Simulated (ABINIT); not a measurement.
# How the form of the self-energy moves the gap of PtSe2 (P-3m1)

Wanted: the gap of PtSe2 (P-3m1) under several approximations, with cost.

Method: PBE and many-body steps on it, plane waves, in ABINIT 10.8.3.

Most raw output is cut from this account.

### 1. The structure

Symmetry: P-3m1, No. 164, trigonal system. The conventional cell has a = 3.717 Å, b = 3.717 Å, c = 5.820 Å, α = 90.00°, β = 90.00°, γ = 120.00°. Nearest to Pt lie 6 Se at 2.52 Å. Se has 3 Pt at 2.52 Å nearest. Farther neighbours and most contacts between anions are not listed.

The cell and positions are those that the Materials Project relaxed with its own functionals (PBE, PBE+U or r2SCAN), kept fixed. Spin-orbit coupling is left out unless a step names it.

### 2. Empty states on the mesh, 3×3×2 mesh, 240 bands

This step: ABINIT 10.8.3; DFT, PBE, plane waves, norm-conserving pseudopotentials.

The sums over transitions need many empty states on a uniform mesh; this step solves for them.

Contents of run.abi:

```
acell 3*1.0 Angstrom
rprim 
  3.717306547987 0.000000000003 0.000000000000
  -1.858653273996 3.219281904210 0.000000000000
  0.000000000000 0.000000000000 5.820074020000
ntypat 2
znucl 78 34
natom 3
typat 1 2 2
xred 
  0.000000000000 0.000000000000 0.000000000000
  0.666666666667 0.333333333333 0.774611840000
  0.333333333333 0.666666666667 0.225388160000
pp_dirpath "pseudos"
pseudos "Pt.upf, Se.upf"
ecut 39
ngkpt 3 3 2
nshiftk 1
shiftk 0 0 0
kptopt 1
chksymbreak 0
irdden 1
istwfk *1
nband 240
prtvol 0
optdriver 6
gwr_task "HDIAGO"
paral_kgb 0
occopt 1
indata_prefix "in"
outdata_prefix "out"
tmpdata_prefix "tmp"
```

Run with:

```sh
> OMP_NUM_THREADS=1 mpirun -n 8 abinit run.abi > log
```

Wall time 2.4 min (8 MPI ranks of Intel Xeon Platinum 8259CL at 2.50GHz (Skylake/Cascade Lake), shared host); peak memory 12 GiB; 19 min of CPU time.

This step gave:

| Quantity | Value |
| --- | --- |
| gap | 0.7371 eV |
| k of the valence top | 0, 0, 0 |
| k of the conduction bottom | 0.3333, 0.3333, 0 |
| least direct gap | 2.097 eV |
| k points computed | 6 |
| lowest point of the top converged band, above the valence top | 109.3898 eV |

On this mesh the gap is 0.737 eV.

The density comes from a self-consistent run that is not shown.

### 3. Screening, 3×3×2 mesh, 232 bands, screening to 190.5 eV

The RPA dielectric matrix is built and inverted for each q.

This step: RPA screening on PBE, plane waves, norm-conserving pseudopotentials.

run.abi: that of step 2 with these lines changed.

```diff
@@ -21,10 +21,11 @@
 chksymbreak 0
-irdden 1
 istwfk *1
-nband 240
-prtvol 0
-optdriver 6
-gwr_task "HDIAGO"
-paral_kgb 0
 occopt 1
+irdwfk 1
+optdriver 3
+nband 232
+ecuteps 7
+inclvkb 2
+awtr 1
+symchi 1
 indata_prefix "in"
```

The job ended after 92 s (8 MPI ranks; peak memory 2 GiB).

Numbers from this step:

```yaml
eps_infinity_with_local_fields_on_this_mesh_along_the_program_s_q_direction: 10.93
the_same_without_local_fields: 13.62
plasma_frequency: 31.46 eV
plane_waves_in_the_screening_matrix: 403
```

Local fields lower ε∞ by 20 %. On a Γ-centred mesh this coarse the value itself is usually too large, while a short band sum pulls it down.

### 4. G0W0, Godby-Needs plasmon pole

The self-energy is evaluated for the states that the input lists, and the levels follow from it, in one-shot runs by the linearised quasiparticle equation.

This step: G0W0 on PBE, plane waves, norm-conserving pseudopotentials.

run.abi: that of step 3 with these lines changed.

```diff
@@ -24,8 +24,19 @@
 irdwfk 1
-optdriver 3
+optdriver 4
 nband 232
+gwcalctyp 0
+ecutsigx 39
+symsigma 1
+nkptgw 3
+kptgw 
+  0.0000000000 0.0000000000 0.0000000000
+  0.3333333333 0.3333333333 0.0000000000
+  0.3333333333 0.0000000000 0.5000000000
+bdgw 
+  23 27
+  24 27
+  24 27
 ecuteps 7
-inclvkb 2
-awtr 1
-symchi 1
+irdscr 1
+ppmodel 1
 indata_prefix "in"
```

Run time: 38 s. Hardware: 8 MPI ranks; peak memory 1.9 GiB; 5 min of CPU time.

This step gave:

* G0W0 gap on the points computed: 2.035 eV
* starting gap on the mesh: 0.7371 eV
* k of the valence top: 0, 0, 0
* k of the conduction bottom: 0.3333, 0.3333, 0
* Z at the valence top: 0.797
* Z at the conduction bottom: 0.798
* least direct G0W0 gap on the computed points: 2.753 eV

The gap on the mesh goes from 0.74 eV to 2.04 eV, a correction of +1.30 eV.

### 5. G0W0, Hybertsen-Louie plasmon pole

run.abi: that of step 4 with these lines changed.

```diff
@@ -40,3 +40,3 @@
 irdscr 1
-ppmodel 1
+ppmodel 2
 indata_prefix "in"
```

Run time: 45 s. Hardware: 8 MPI ranks; peak memory 1.8 GiB.

This step gave:

```yaml
g0w0_gap_on_the_points_computed: 2.135 eV
starting_gap_on_the_mesh: 0.7371 eV
k_of_the_valence_top: 0, 0, 0
k_of_the_conduction_bottom: 0.3333, 0.3333, 0
z_at_the_valence_top: 0.856
z_at_the_conduction_bottom: 0.856
least_direct_g0w0_gap_on_the_computed_points: 2.893 eV
```

Against G0W0 in ABINIT (3×3×2 mesh, 232 bands, screening to 190.5 eV, Godby-Needs plasmon pole), the gap moves by +0.100 eV.

### 6. G0W0, von der Linden-Horsch plasmon pole

run.abi: that of step 5 with these lines changed.

```diff
@@ -40,3 +40,3 @@
 irdscr 1
-ppmodel 2
+ppmodel 3
 indata_prefix "in"
```

Wall time 24 s (8 MPI ranks); peak memory 1.7 GiB.

Numbers from this step:

```yaml
g0w0_gap_on_the_points_computed: 2.235 eV
starting_gap_on_the_mesh: 0.7371 eV
k_of_the_valence_top: 0, 0, 0
k_of_the_conduction_bottom: 0.3333, 0.3333, 0
least_direct_g0w0_gap_on_the_computed_points: 2.842 eV
```

Against G0W0 in ABINIT (3×3×2 mesh, 232 bands, screening to 190.5 eV, Godby-Needs plasmon pole), the gap moves by +0.200 eV.

### 7. G0W0, Engel-Farid plasmon pole

run.abi: that of step 6 with these lines changed.

```diff
@@ -40,3 +40,3 @@
 irdscr 1
-ppmodel 3
+ppmodel 4
 indata_prefix "in"
```

The job ended after 21 s (8 MPI ranks; peak memory 1.7 GiB; 2.7 min of CPU time).

This step gave:

- G0W0 gap on the points computed: 2.048 eV
- starting gap on the mesh: 0.7371 eV
- k of the valence top: 0, 0, 0
- k of the conduction bottom: 0.3333, 0.3333, 0
- least direct G0W0 gap on the computed points: 2.798 eV

Against G0W0 in ABINIT (3×3×2 mesh, 232 bands, screening to 190.5 eV, Godby-Needs plasmon pole), the gap moves by +0.013 eV.

### 8. One-shot SEX

This step: one-shot SEX on PBE, plane waves, norm-conserving pseudopotentials.

run.abi: that of step 7 with these lines changed.

```diff
@@ -26,3 +26,3 @@
 nband 232
-gwcalctyp 0
+gwcalctyp 6
 ecutsigx 39
@@ -40,3 +40,2 @@
 irdscr 1
-ppmodel 4
 indata_prefix "in"
```

Wall time 5.6 s (8 MPI ranks); peak memory 0.4 GiB.

This step gave:

| Item | Value |
| --- | --- |
| quasiparticle gap on the points computed | 2.455 eV |
| starting gap on the mesh | 0.7371 eV |
| k of the valence top | 0.3333, 0.3333, 0 |
| k of the conduction bottom | 0.3333, 0.3333, 0 |
| least direct quasiparticle gap on the computed points | 2.455 eV |

Against G0W0 in ABINIT (3×3×2 mesh, 232 bands, screening to 190.5 eV, Godby-Needs plasmon pole), the gap moves by +0.420 eV.

### 9. One-shot COHSEX

This step: one-shot COHSEX on PBE, plane waves, norm-conserving pseudopotentials.

run.abi: that of step 8 with these lines changed.

```diff
@@ -26,3 +26,3 @@
 nband 232
-gwcalctyp 6
+gwcalctyp 7
 ecutsigx 39
```

It took 5.1 s on 8 MPI ranks; peak memory 0.77 GiB; 39 s of CPU time.

Numbers from this step:

```yaml
quasiparticle_gap_on_the_points_computed: 2.155 eV
starting_gap_on_the_mesh: 0.7371 eV
k_of_the_valence_top: 0, 0, 0
k_of_the_conduction_bottom: 0.3333, 0.3333, 0
least_direct_quasiparticle_gap_on_the_computed_points: 3.191 eV
```

Against G0W0 in ABINIT (3×3×2 mesh, 232 bands, screening to 190.5 eV, Godby-Needs plasmon pole), the gap moves by +0.120 eV.

### 10. One-shot Hartree-Fock

This step: one-shot Hartree-Fock on PBE, plane waves, norm-conserving pseudopotentials.

run.abi: that of step 9 with these lines changed.

```diff
@@ -25,4 +25,4 @@
 optdriver 4
-nband 232
-gwcalctyp 7
+nband 29
+gwcalctyp 5
 ecutsigx 39
@@ -38,4 +38,4 @@
   24 27
-ecuteps 7
-irdscr 1
+ixc_sigma 40
+fftgw 31
 indata_prefix "in"
```

Elapsed: 6.8 s, on 8 MPI ranks; peak memory 1 GiB; 52 s of CPU time.

Numbers from this step:

```
quasiparticle gap on the points computed              : 6.079 eV
starting gap on the mesh                              : 0.7371 eV
k of the valence top                                  : 0, 0, 0
k of the conduction bottom                            : 0.3333, 0.3333, 0
least direct quasiparticle gap on the computed points : 7.257 eV
```

Against G0W0 in ABINIT (3×3×2 mesh, 232 bands, screening to 190.5 eV, Godby-Needs plasmon pole), the gap moves by +4.044 eV.

### 11. The runs together

Times are wall times on 8 MPI ranks of Intel Xeon Platinum 8259CL at 2.50GHz (Skylake/Cascade Lake), shared host, good to a factor of about two. A run's time includes the screening step that it read.

```
                                     run   mesh  bands  screening cutoff (eV)  DFT gap (eV)  gap on the mesh (eV)  direct (eV)  ε∞ used     time
          G0W0, Godby-Needs plasmon pole  3×3×2    232                  190.5         0.737                 2.035        2.753    10.93  2.2 min
      G0W0, Hybertsen-Louie plasmon pole  3×3×2    232                  190.5         0.737                 2.135        2.893    10.93  2.3 min
G0W0, von der Linden-Horsch plasmon pole  3×3×2    232                  190.5         0.737                 2.235        2.842    10.93  1.9 min
          G0W0, Engel-Farid plasmon pole  3×3×2    232                  190.5         0.737                 2.048        2.798    10.93  1.9 min
                            one-shot SEX  3×3×2    232                  190.5         0.737                 2.455        2.455    10.93     98 s
                         one-shot COHSEX  3×3×2    232                  190.5         0.737                 2.155        3.191    10.93     97 s
                   one-shot Hartree-Fock  3×3×2      -                      -         0.737                 6.079        7.257        -    6.8 s
```

### 12. Outcome

```
G0W0, Godby-Needs plasmon pole           : 2.035 eV
G0W0, Hybertsen-Louie plasmon pole       : 2.135 eV
G0W0, von der Linden-Horsch plasmon pole : 2.235 eV
G0W0, Engel-Farid plasmon pole           : 2.048 eV
one-shot SEX                             : 2.455 eV
one-shot COHSEX                          : 2.155 eV
one-shot Hartree-Fock                    : 6.079 eV
known limits                             : not at the basis limit; exchange with frozen shells missing; no spin polarisation; d states lean on the start; no spin-orbit coupling; coarse k mesh
```

G0W0, Hybertsen-Louie plasmon pole: +0.100 eV against G0W0, Godby-Needs plasmon pole. G0W0, von der Linden-Horsch plasmon pole: +0.200 eV against G0W0, Godby-Needs plasmon pole. G0W0, Engel-Farid plasmon pole: +0.013 eV against G0W0, Godby-Needs plasmon pole. One-shot SEX: +0.420 eV against G0W0, Godby-Needs plasmon pole. One-shot COHSEX: +0.120 eV against G0W0, Godby-Needs plasmon pole. One-shot Hartree-Fock: +4.044 eV against G0W0, Godby-Needs plasmon pole. Bare exchange alone opens the gap to 6.08 eV; against G0W0, correlation takes back 4.04 eV. Bands and cutoff are finite, so the gap is not at the basis limit. The miss can reach some tenths of an eV and take either sign; the mesh is an error of its own. In the G0W0 runs levels were corrected at 3 k points alone, so a gap called «on the mesh» is the least over those, and an edge elsewhere would be missed. The 3×3×2 mesh is coarse for this cell, which bears on the long-range parts of exchange and screening. The norm-conserving file of at least one element keeps a d shell over frozen s and p shells of the same row. Exchange with those shells is missing from the self-energy, an error of 0.3 to 0.9 eV in cases checked, whose sign depends on which edge lies on those atoms. The runs have no spin polarisation. For a closed low-spin shell that is the natural state; where a d or f shell is open it is a constraint, and the gap is then not the crystal's own. With d states at the gap, one-shot GW leans hard on its start. The many-body steps are scalar-relativistic: spin-orbit coupling is not in them.

[Paths, hosts, dates, memory and timing lines, banners, echoed tables and standing remarks are left out of the program output.]

[Logs are printed without paths, hosts, clocks, repeated set-up lines and the standing remarks that a program may print on its own settings, such as how far it seeks lower states.]

[Runs of the session that timed out or met a known fault of the program may be left out.]

[Hosts, paths, dates, database ids (printed as entryN), source tags and the programs' standing remarks are cut or masked in the printed files.]

[G0W0 gaps are taken among the corrected bands and points alone; a level outside them can change the order at an edge.]

[Where the unnamed code stands beside ABINIT at settings called matched, ABINIT's density can come from a denser mesh and the files from another edition; pairs whose starting gaps differed by over 0.03 eV were left out, so agreement reads better than it is.]
